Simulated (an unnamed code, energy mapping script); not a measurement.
**EuO: energy mapping under PBEsol+U+J (6.9 eV, J 0.9 eV)**

Wanted: the magnetic order of EuO, its couplings and an estimate of its ordering temperature, by PBEsol+U+J (6.9 eV, J 0.9 eV).

Main program and level: unnamed code; PBEsol with U = 6.9 eV, J = 0.9 eV on Eu f, ortho-atomic projectors; plane waves, U on orthogonalised atomic orbitals unless named otherwise, collinear spin, no spin–orbit coupling.

**Measured values to reproduce.**

For EuO, rock salt (undoped EuO, earlier literature), “Growth of EuO single crystals at reduced temperatures” (2016, arxiv:1611.07465) quotes earlier work: ordering temperature (Curie temperature of pristine EuO) 69 K [literature value quoted for comparison].

This is a report of a sequence of runs, with most program output left out.

## 1. The starting structure

The structure is cubic, space group Fm-3m (No. 225). The conventional cell has a = 5.144 Å, b = 5.144 Å, c = 5.144 Å, α = 90.00°, β = 90.00°, γ = 90.00°. Nearest to Eu lie 6 O at 2.57 Å. Nearest to O lie 6 Eu at 2.57 Å. Farther neighbours and most contacts between anions are not listed.

With U and J typed apart the correction also acts on the shape of the shell and on Hund's coupling, which the single parameter U − J averages out.

## 2. Run 1 (parallel; cell A, 4 atoms)

The parallel order is the zero of energy for this cell and mesh.

input.yaml reads:

```yaml
crystal:
  lattice:
    - [0.0, -2.57195, -2.57195]
    - [-2.57195, 0.0, -2.57195]
    - [2.57195, 2.57195, -5.1439]
  atoms:
    - { symbol: Eu, position: [0.5, 0.5, 0.5], spin: 7.0 }
    - { symbol: Eu, position: [0.0, 0.0, 0.0], spin: 7.0 }
    - { symbol: O, position: [0.75, 0.75, 0.75] }
    - { symbol: O, position: [0.25, 0.25, 0.25] }
magnetization:
  spin_polarized: true
kpoints:
  mp_grid: { grid: [9, 9, 9] }
hamiltonian:
  xc: pbesol
  hubbard:
    sites:
      - { species: Eu, l: f, u: 6.9, j: 0.9 }
      - { site: 0, l: f, u: 6.9, j: 0.9, starting_ns: [{ spin: up, occupation_matrix: eu1_major }, { spin: down, occupation_matrix: eu1_minor }] }
      - { site: 1, l: f, u: 6.9, j: 0.9, starting_ns: [{ spin: up, occupation_matrix: eu1_major }, { spin: down, occupation_matrix: eu1_minor }] }
    projectors: ortho-atomic
    occupation_matrices:
      eu1_major:
        matrix:
          - [0.987, 0.0, 0.0, 0.0, 0.0, 0.0, 0.0]
          - [0.0, 0.991, 0.0, 0.0, 0.0, 0.003, 0.0]
          - [0.0, 0.0, 0.991, 0.0, 0.0, 0.0, -0.003]
          - [0.0, 0.0, 0.0, 0.993, 0.0, 0.0, 0.0]
          - [0.0, 0.0, 0.0, 0.0, 0.986, 0.0, 0.0]
          - [0.0, 0.003, 0.0, 0.0, 0.0, 0.989, 0.0]
          - [0.0, 0.0, -0.003, 0.0, 0.0, 0.0, 0.989]
      eu1_minor:
        matrix:
          - [0.005, 0.0, 0.0, 0.0, 0.0, 0.0, 0.0]
          - [0.0, 0.003, 0.0, 0.0, 0.0, -0.001, 0.0]
          - [0.0, 0.0, 0.003, 0.0, 0.0, 0.0, 0.001]
          - [0.0, 0.0, 0.0, 0.002, 0.0, 0.0, 0.0]
          - [0.0, 0.0, 0.0, 0.0, 0.001, 0.0, 0.0]
          - [0.0, -0.001, 0.0, 0.0, 0.0, 0.004, 0.0]
          - [0.0, 0.0, 0.001, 0.0, 0.0, 0.0, 0.004]
scf:
  occupations: { method: fermi_dirac, width: 0.05 }
output:
  eigenvalues: true
```

Launch:

```bash
dft run input.yaml --threads 8 --pin off --max-ram 61440MiB --backend cuda --events-out ev --progress --plain --runs-dir out --max-vram 78GiB
```

Run time: 3.2 s. Hardware: 1 × NVIDIA GB200 with 8 threads of Arm Neoverse V2, shared host; peak memory 1.3 GiB; 12 s of CPU time.

Spin moment in the sphere by atom:

```tsv
atom	spin moment in the sphere (μB)
Eu1	6.76
Eu2	6.76
O3	-0.09
O4	-0.09
```

The run ends ferromagnetic.

## 3. Run 2 (compensated +−; cell A, 4 atoms)

This order reverses 6 of the 12 neighbours at 3.64 Å, 6 of the 6 neighbours at 5.14 Å and 12 of the 24 neighbours at 6.30 Å, counted for an average magnetic atom.

input.yaml: that of step 2 with these lines changed.

```diff
@@ -7,3 +7,3 @@
     - { symbol: Eu, position: [0.5, 0.5, 0.5], spin: 7.0 }
-    - { symbol: Eu, position: [0.0, 0.0, 0.0], spin: 7.0 }
+    - { symbol: Eu, position: [0.0, 0.0, 0.0], spin: -7.0 }
     - { symbol: O, position: [0.75, 0.75, 0.75] }
@@ -20,3 +20,3 @@
       - { site: 0, l: f, u: 6.9, j: 0.9, starting_ns: [{ spin: up, occupation_matrix: eu1_major }, { spin: down, occupation_matrix: eu1_minor }] }
-      - { site: 1, l: f, u: 6.9, j: 0.9, starting_ns: [{ spin: up, occupation_matrix: eu1_major }, { spin: down, occupation_matrix: eu1_minor }] }
+      - { site: 1, l: f, u: 6.9, j: 0.9, starting_ns: [{ spin: up, occupation_matrix: eu1_minor }, { spin: down, occupation_matrix: eu1_major }] }
     projectors: ortho-atomic
```

The job ended after 3 s (1 × NVIDIA GB200 with 8 threads; peak memory 1.3 GiB; 12 s of CPU time).

Spin moment in the sphere by atom:

```tsv
atom	spin moment in the sphere (μB)
Eu1	6.75
Eu2	-6.75
O3	0.00
O4	0.00
```

The run ends antiferromagnetic, 22.63 meV a magnetic atom above the parallel order of its cell.

## 4. Run 3 (parallel; cell B, 4 atoms)

The parallel order again, as the reference for this cell.

This run holds the same structure in another cell (c 6.300 → 5.144 Å, α 73.2 → 90.0°, β 73.2 → 90.0°, γ 60.0 → 90.0°).

input.yaml: that of step 3 with these lines changed.

```diff
@@ -3,9 +3,9 @@
     - [0.0, -2.57195, -2.57195]
-    - [-2.57195, 0.0, -2.57195]
-    - [2.57195, 2.57195, -5.1439]
+    - [0.0, 2.57195, -2.57195]
+    - [5.1439, 0.0, 0.0]
   atoms:
     - { symbol: Eu, position: [0.5, 0.5, 0.5], spin: 7.0 }
-    - { symbol: Eu, position: [0.0, 0.0, 0.0], spin: -7.0 }
-    - { symbol: O, position: [0.75, 0.75, 0.75] }
-    - { symbol: O, position: [0.25, 0.25, 0.25] }
+    - { symbol: Eu, position: [0.0, 0.0, 0.0], spin: 7.0 }
+    - { symbol: O, position: [0.5, 0.5, 0.0] }
+    - { symbol: O, position: [0.0, 0.0, 0.5] }
 magnetization:
@@ -13,3 +13,3 @@
 kpoints:
-  mp_grid: { grid: [9, 9, 9] }
+  mp_grid: { grid: [8, 8, 6] }
 hamiltonian:
@@ -20,3 +20,3 @@
       - { site: 0, l: f, u: 6.9, j: 0.9, starting_ns: [{ spin: up, occupation_matrix: eu1_major }, { spin: down, occupation_matrix: eu1_minor }] }
-      - { site: 1, l: f, u: 6.9, j: 0.9, starting_ns: [{ spin: up, occupation_matrix: eu1_minor }, { spin: down, occupation_matrix: eu1_major }] }
+      - { site: 1, l: f, u: 6.9, j: 0.9, starting_ns: [{ spin: up, occupation_matrix: eu1_major }, { spin: down, occupation_matrix: eu1_minor }] }
     projectors: ortho-atomic
```

Wall time 1.9 s (1 × NVIDIA GB200 with 8 threads); peak memory 1.1 GiB; 5.1 s of CPU time.

The run ends ferromagnetic. For each magnetic atom its energy differs from the parallel run of the first cell by 0.23 meV, an error that one common reference would have brought in.

## 5. Compensated +− start in cell B (4 atoms)

This order reverses 8 of the 12 neighbours at 3.64 Å, 0 of the 6 neighbours at 5.14 Å and 16 of the 24 neighbours at 6.30 Å, counted for an average magnetic atom.

input.yaml: that of step 4 with these lines changed.

```diff
@@ -7,3 +7,3 @@
     - { symbol: Eu, position: [0.5, 0.5, 0.5], spin: 7.0 }
-    - { symbol: Eu, position: [0.0, 0.0, 0.0], spin: 7.0 }
+    - { symbol: Eu, position: [0.0, 0.0, 0.0], spin: -7.0 }
     - { symbol: O, position: [0.5, 0.5, 0.0] }
@@ -20,3 +20,3 @@
       - { site: 0, l: f, u: 6.9, j: 0.9, starting_ns: [{ spin: up, occupation_matrix: eu1_major }, { spin: down, occupation_matrix: eu1_minor }] }
-      - { site: 1, l: f, u: 6.9, j: 0.9, starting_ns: [{ spin: up, occupation_matrix: eu1_major }, { spin: down, occupation_matrix: eu1_minor }] }
+      - { site: 1, l: f, u: 6.9, j: 0.9, starting_ns: [{ spin: up, occupation_matrix: eu1_minor }, { spin: down, occupation_matrix: eu1_major }] }
     projectors: ortho-atomic
```

Elapsed: 1.8 s, on 1 × NVIDIA GB200 with 8 threads; peak memory 1.1 GiB; 5 s of CPU time.

The run ends antiferromagnetic, 23.75 meV a magnetic atom above the parallel order of its cell.

## 6. Order 5: parallel, cell C of 6 atoms

A new cell needs its own zero of energy.

input.yaml: that of step 5 with these lines changed.

```diff
@@ -2,10 +2,12 @@
   lattice:
-    - [0.0, -2.57195, -2.57195]
+    - [0.0, 2.57195, 2.57195]
     - [0.0, 2.57195, -2.57195]
-    - [5.1439, 0.0, 0.0]
+    - [-7.71585, -2.57195, 0.0]
   atoms:
-    - { symbol: Eu, position: [0.5, 0.5, 0.5], spin: 7.0 }
-    - { symbol: Eu, position: [0.0, 0.0, 0.0], spin: -7.0 }
+    - { symbol: Eu, position: [0.0, 0.0, 0.0], spin: 7.0 }
+    - { symbol: Eu, position: [0.333333333, 0.333333333, 0.666666667], spin: 7.0 }
+    - { symbol: Eu, position: [0.666666667, 0.666666667, 0.333333333], spin: 7.0 }
+    - { symbol: O, position: [0.833333333, 0.833333333, 0.666666667] }
+    - { symbol: O, position: [0.166666667, 0.166666667, 0.333333333] }
     - { symbol: O, position: [0.5, 0.5, 0.0] }
-    - { symbol: O, position: [0.0, 0.0, 0.5] }
 magnetization:
@@ -13,3 +15,3 @@
 kpoints:
-  mp_grid: { grid: [8, 8, 6] }
+  mp_grid: { grid: [8, 8, 8] }
 hamiltonian:
@@ -20,3 +22,4 @@
       - { site: 0, l: f, u: 6.9, j: 0.9, starting_ns: [{ spin: up, occupation_matrix: eu1_major }, { spin: down, occupation_matrix: eu1_minor }] }
-      - { site: 1, l: f, u: 6.9, j: 0.9, starting_ns: [{ spin: up, occupation_matrix: eu1_minor }, { spin: down, occupation_matrix: eu1_major }] }
+      - { site: 1, l: f, u: 6.9, j: 0.9, starting_ns: [{ spin: up, occupation_matrix: eu1_major }, { spin: down, occupation_matrix: eu1_minor }] }
+      - { site: 2, l: f, u: 6.9, j: 0.9, starting_ns: [{ spin: up, occupation_matrix: eu1_major }, { spin: down, occupation_matrix: eu1_minor }] }
     projectors: ortho-atomic
```

The job ended after 2.7 s (1 × NVIDIA GB200 with 8 threads; peak memory 1.3 GiB; 8.3 s of CPU time).

The run ends ferromagnetic. For each magnetic atom its energy differs from the parallel run of the first cell by 0.06 meV, an error that one common reference would have brought in.

## 7. Order 6: uncompensated ++−, cell C of 6 atoms

This order reverses 5.33 of the 12 neighbours at 3.64 Å, 1.33 of the 6 neighbours at 5.14 Å and 16 of the 24 neighbours at 6.30 Å, counted for an average magnetic atom.

input.yaml: that of step 6 with these lines changed.

```diff
@@ -8,3 +8,3 @@
     - { symbol: Eu, position: [0.333333333, 0.333333333, 0.666666667], spin: 7.0 }
-    - { symbol: Eu, position: [0.666666667, 0.666666667, 0.333333333], spin: 7.0 }
+    - { symbol: Eu, position: [0.666666667, 0.666666667, 0.333333333], spin: -7.0 }
     - { symbol: O, position: [0.833333333, 0.833333333, 0.666666667] }
@@ -23,3 +23,3 @@
       - { site: 1, l: f, u: 6.9, j: 0.9, starting_ns: [{ spin: up, occupation_matrix: eu1_major }, { spin: down, occupation_matrix: eu1_minor }] }
-      - { site: 2, l: f, u: 6.9, j: 0.9, starting_ns: [{ spin: up, occupation_matrix: eu1_major }, { spin: down, occupation_matrix: eu1_minor }] }
+      - { site: 2, l: f, u: 6.9, j: 0.9, starting_ns: [{ spin: up, occupation_matrix: eu1_minor }, { spin: down, occupation_matrix: eu1_major }] }
     projectors: ortho-atomic
```

The job ended after 2.5 s (1 × NVIDIA GB200 with 8 threads; peak memory 1.3 GiB).

The run ends ferrimagnetic, 17.07 meV a magnetic atom above the parallel order of its cell.

## 8. Order 7: parallel, cell D of 6 atoms

This run holds the same structure in another cell (b 3.637 → 5.144 Å, c 8.133 → 6.300 Å, α 102.9 → 114.1°, β 102.9 → 106.8°).

input.yaml: that of step 7 with these lines changed.

```diff
@@ -2,12 +2,12 @@
   lattice:
-    - [0.0, 2.57195, 2.57195]
-    - [0.0, 2.57195, -2.57195]
-    - [-7.71585, -2.57195, 0.0]
+    - [0.0, -2.57195, -2.57195]
+    - [-5.1439, 0.0, 0.0]
+    - [2.57195, 5.1439, -2.57195]
   atoms:
+    - { symbol: Eu, position: [0.666666667, 0.666666667, 0.333333333], spin: 7.0 }
+    - { symbol: Eu, position: [0.333333333, 0.333333333, 0.666666667], spin: 7.0 }
     - { symbol: Eu, position: [0.0, 0.0, 0.0], spin: 7.0 }
-    - { symbol: Eu, position: [0.333333333, 0.333333333, 0.666666667], spin: 7.0 }
-    - { symbol: Eu, position: [0.666666667, 0.666666667, 0.333333333], spin: -7.0 }
-    - { symbol: O, position: [0.833333333, 0.833333333, 0.666666667] }
-    - { symbol: O, position: [0.166666667, 0.166666667, 0.333333333] }
-    - { symbol: O, position: [0.5, 0.5, 0.0] }
+    - { symbol: O, position: [0.666666667, 0.166666667, 0.333333333] }
+    - { symbol: O, position: [0.333333333, 0.833333333, 0.666666667] }
+    - { symbol: O, position: [0.0, 0.5, 0.0] }
 magnetization:
@@ -23,3 +23,3 @@
       - { site: 1, l: f, u: 6.9, j: 0.9, starting_ns: [{ spin: up, occupation_matrix: eu1_major }, { spin: down, occupation_matrix: eu1_minor }] }
-      - { site: 2, l: f, u: 6.9, j: 0.9, starting_ns: [{ spin: up, occupation_matrix: eu1_minor }, { spin: down, occupation_matrix: eu1_major }] }
+      - { site: 2, l: f, u: 6.9, j: 0.9, starting_ns: [{ spin: up, occupation_matrix: eu1_major }, { spin: down, occupation_matrix: eu1_minor }] }
     projectors: ortho-atomic
```

Run time: 4.3 s. Hardware: 1 × NVIDIA GB200 with 8 threads; peak memory 1.4 GiB.

The run ends ferromagnetic. For each magnetic atom its energy differs from the parallel run of the first cell by -0.04 meV, an error that one common reference would have brought in.

## 9. Order 8: uncompensated ++−, cell D of 6 atoms

This order reverses 6.67 of the 12 neighbours at 3.64 Å, 2.67 of the 6 neighbours at 5.14 Å and 8 of the 24 neighbours at 6.30 Å, counted for an average magnetic atom.

input.yaml: that of step 8 with these lines changed.

```diff
@@ -8,3 +8,3 @@
     - { symbol: Eu, position: [0.333333333, 0.333333333, 0.666666667], spin: 7.0 }
-    - { symbol: Eu, position: [0.0, 0.0, 0.0], spin: 7.0 }
+    - { symbol: Eu, position: [0.0, 0.0, 0.0], spin: -7.0 }
     - { symbol: O, position: [0.666666667, 0.166666667, 0.333333333] }
@@ -23,3 +23,3 @@
       - { site: 1, l: f, u: 6.9, j: 0.9, starting_ns: [{ spin: up, occupation_matrix: eu1_major }, { spin: down, occupation_matrix: eu1_minor }] }
-      - { site: 2, l: f, u: 6.9, j: 0.9, starting_ns: [{ spin: up, occupation_matrix: eu1_major }, { spin: down, occupation_matrix: eu1_minor }] }
+      - { site: 2, l: f, u: 6.9, j: 0.9, starting_ns: [{ spin: up, occupation_matrix: eu1_minor }, { spin: down, occupation_matrix: eu1_major }] }
     projectors: ortho-atomic
```

Run time: 3.8 s. Hardware: 1 × NVIDIA GB200 with 8 threads; peak memory 1.5 GiB; 15 s of CPU time.

The run ends ferrimagnetic, 22.07 meV a magnetic atom above the parallel order of its cell.

## 10. Run 9 (parallel; cell E, 6 atoms)

This run holds the same structure in another cell (b 5.144 → 3.637 Å, c 6.300 → 8.909 Å, α 114.1 → 90.0°, β 106.8 → 90.0°, γ 90.0 → 120.0°).

input.yaml reads:

```yaml
crystal:
  lattice:
    - [0.0, 2.57195, 2.57195]
    - [-2.57195, 0.0, -2.57195]
    - [-5.1439, -5.1439, 5.1439]
  atoms:
    - { symbol: Eu, position: [0.0, 0.0, 0.0], spin: 7.0 }
    - { symbol: Eu, position: [0.333333333, 0.666666667, 0.666666667], spin: 7.0 }
    - { symbol: Eu, position: [0.666666667, 0.333333333, 0.333333333], spin: 7.0 }
    - { symbol: O, position: [0.666666667, 0.333333333, 0.833333333] }
    - { symbol: O, position: [0.0, 0.0, 0.5] }
    - { symbol: O, position: [0.333333333, 0.666666667, 0.166666667] }
magnetization:
  spin_polarized: true
kpoints:
  mp_grid: { grid: [9, 9, 3] }
hamiltonian:
  xc: pbesol
  hubbard:
    sites:
      - { species: Eu, l: f, u: 6.9, j: 0.9 }
      - { site: 0, l: f, u: 6.9, j: 0.9, starting_ns: [{ spin: up, occupation_matrix: eu1_major }, { spin: down, occupation_matrix: eu1_minor }] }
      - { site: 1, l: f, u: 6.9, j: 0.9, starting_ns: [{ spin: up, occupation_matrix: eu1_major }, { spin: down, occupation_matrix: eu1_minor }] }
      - { site: 2, l: f, u: 6.9, j: 0.9, starting_ns: [{ spin: up, occupation_matrix: eu1_major }, { spin: down, occupation_matrix: eu1_minor }] }
    projectors: ortho-atomic
    occupation_matrices:
      eu1_major:
        matrix:
          - [0.987, 0.0, 0.0, 0.0, 0.0, 0.0, 0.0]
          - [0.0, 0.991, 0.0, 0.0, 0.0, 0.003, 0.0]
          - [0.0, 0.0, 0.991, 0.0, 0.0, 0.0, -0.003]
          - [0.0, 0.0, 0.0, 0.993, 0.0, 0.0, 0.0]
          - [0.0, 0.0, 0.0, 0.0, 0.986, 0.0, 0.0]
          - [0.0, 0.003, 0.0, 0.0, 0.0, 0.989, 0.0]
          - [0.0, 0.0, -0.003, 0.0, 0.0, 0.0, 0.989]
      eu1_minor:
        matrix:
          - [0.005, 0.0, 0.0, 0.0, 0.0, 0.0, 0.0]
          - [0.0, 0.003, 0.0, 0.0, 0.0, -0.001, 0.0]
          - [0.0, 0.0, 0.003, 0.0, 0.0, 0.0, 0.001]
          - [0.0, 0.0, 0.0, 0.002, 0.0, 0.0, 0.0]
          - [0.0, 0.0, 0.0, 0.0, 0.001, 0.0, 0.0]
          - [0.0, -0.001, 0.0, 0.0, 0.0, 0.004, 0.0]
          - [0.0, 0.0, 0.001, 0.0, 0.0, 0.0, 0.004]
scf:
  occupations: { method: fermi_dirac, width: 0.05 }
output:
  eigenvalues: true
```

Wall time 2.2 s (1 × NVIDIA GB200 with 8 threads); peak memory 1.2 GiB.

The run ends ferromagnetic. For each magnetic atom its energy differs from the parallel run of the first cell by -0.08 meV, an error that one common reference would have brought in.

## 11. Order 10: uncompensated ++−, cell E of 6 atoms

This order reverses 4 of the 12 neighbours at 3.64 Å, 4 of the 6 neighbours at 5.14 Å and 12 of the 24 neighbours at 6.30 Å, counted for an average magnetic atom.

input.yaml: that of step 10 with these lines changed.

```diff
@@ -8,3 +8,3 @@
     - { symbol: Eu, position: [0.333333333, 0.666666667, 0.666666667], spin: 7.0 }
-    - { symbol: Eu, position: [0.666666667, 0.333333333, 0.333333333], spin: 7.0 }
+    - { symbol: Eu, position: [0.666666667, 0.333333333, 0.333333333], spin: -7.0 }
     - { symbol: O, position: [0.666666667, 0.333333333, 0.833333333] }
@@ -23,3 +23,3 @@
       - { site: 1, l: f, u: 6.9, j: 0.9, starting_ns: [{ spin: up, occupation_matrix: eu1_major }, { spin: down, occupation_matrix: eu1_minor }] }
-      - { site: 2, l: f, u: 6.9, j: 0.9, starting_ns: [{ spin: up, occupation_matrix: eu1_major }, { spin: down, occupation_matrix: eu1_minor }] }
+      - { site: 2, l: f, u: 6.9, j: 0.9, starting_ns: [{ spin: up, occupation_matrix: eu1_minor }, { spin: down, occupation_matrix: eu1_major }] }
     projectors: ortho-atomic
```

The job ended after 1.9 s (1 × NVIDIA GB200 with 8 threads; peak memory 1.2 GiB; 6 s of CPU time).

The run ends ferrimagnetic, 15.54 meV a magnetic atom above the parallel order of its cell.

## 12. Run 11 (parallel; cell F, 8 atoms)

input.yaml: that of step 11 with these lines changed.

```diff
@@ -3,11 +3,13 @@
     - [0.0, 2.57195, 2.57195]
-    - [-2.57195, 0.0, -2.57195]
-    - [-5.1439, -5.1439, 5.1439]
+    - [0.0, 2.57195, -2.57195]
+    - [-10.2878, 0.0, 0.0]
   atoms:
     - { symbol: Eu, position: [0.0, 0.0, 0.0], spin: 7.0 }
-    - { symbol: Eu, position: [0.333333333, 0.666666667, 0.666666667], spin: 7.0 }
-    - { symbol: Eu, position: [0.666666667, 0.333333333, 0.333333333], spin: -7.0 }
-    - { symbol: O, position: [0.666666667, 0.333333333, 0.833333333] }
-    - { symbol: O, position: [0.0, 0.0, 0.5] }
-    - { symbol: O, position: [0.333333333, 0.666666667, 0.166666667] }
+    - { symbol: Eu, position: [0.0, 0.0, 0.5], spin: 7.0 }
+    - { symbol: Eu, position: [0.5, 0.5, 0.25], spin: 7.0 }
+    - { symbol: Eu, position: [0.5, 0.5, 0.75], spin: 7.0 }
+    - { symbol: O, position: [0.0, 0.0, 0.75] }
+    - { symbol: O, position: [0.0, 0.0, 0.25] }
+    - { symbol: O, position: [0.5, 0.5, 0.0] }
+    - { symbol: O, position: [0.5, 0.5, 0.5] }
 magnetization:
@@ -15,3 +17,3 @@
 kpoints:
-  mp_grid: { grid: [9, 9, 3] }
+  mp_grid: { grid: [8, 8, 3] }
 hamiltonian:
@@ -23,3 +25,4 @@
       - { site: 1, l: f, u: 6.9, j: 0.9, starting_ns: [{ spin: up, occupation_matrix: eu1_major }, { spin: down, occupation_matrix: eu1_minor }] }
-      - { site: 2, l: f, u: 6.9, j: 0.9, starting_ns: [{ spin: up, occupation_matrix: eu1_minor }, { spin: down, occupation_matrix: eu1_major }] }
+      - { site: 2, l: f, u: 6.9, j: 0.9, starting_ns: [{ spin: up, occupation_matrix: eu1_major }, { spin: down, occupation_matrix: eu1_minor }] }
+      - { site: 3, l: f, u: 6.9, j: 0.9, starting_ns: [{ spin: up, occupation_matrix: eu1_major }, { spin: down, occupation_matrix: eu1_minor }] }
     projectors: ortho-atomic
```

Wall time 3.8 s (1 × NVIDIA GB200 with 8 threads); peak memory 1.2 GiB; 19 s of CPU time.

The run ends ferromagnetic. For each magnetic atom its energy differs from the parallel run of the first cell by 0.23 meV, an error that one common reference would have brought in.

[end of part 1 of 2]

[Logs and program files are shortened in this print: banners, set-up blocks, solver, clock and traceback lines can be left out without a mark of their own.]

[Logs are printed without paths, hosts, clocks, repeated set-up lines and the standing remarks that a program may print on its own settings, such as how far it seeks lower states.]

[Hosts, paths, dates, database ids (printed as entryN), source tags and the programs' standing remarks are cut or masked in the printed files.]

[Where a cell is said to come from a database of computed structures, the database is the Materials Project.]
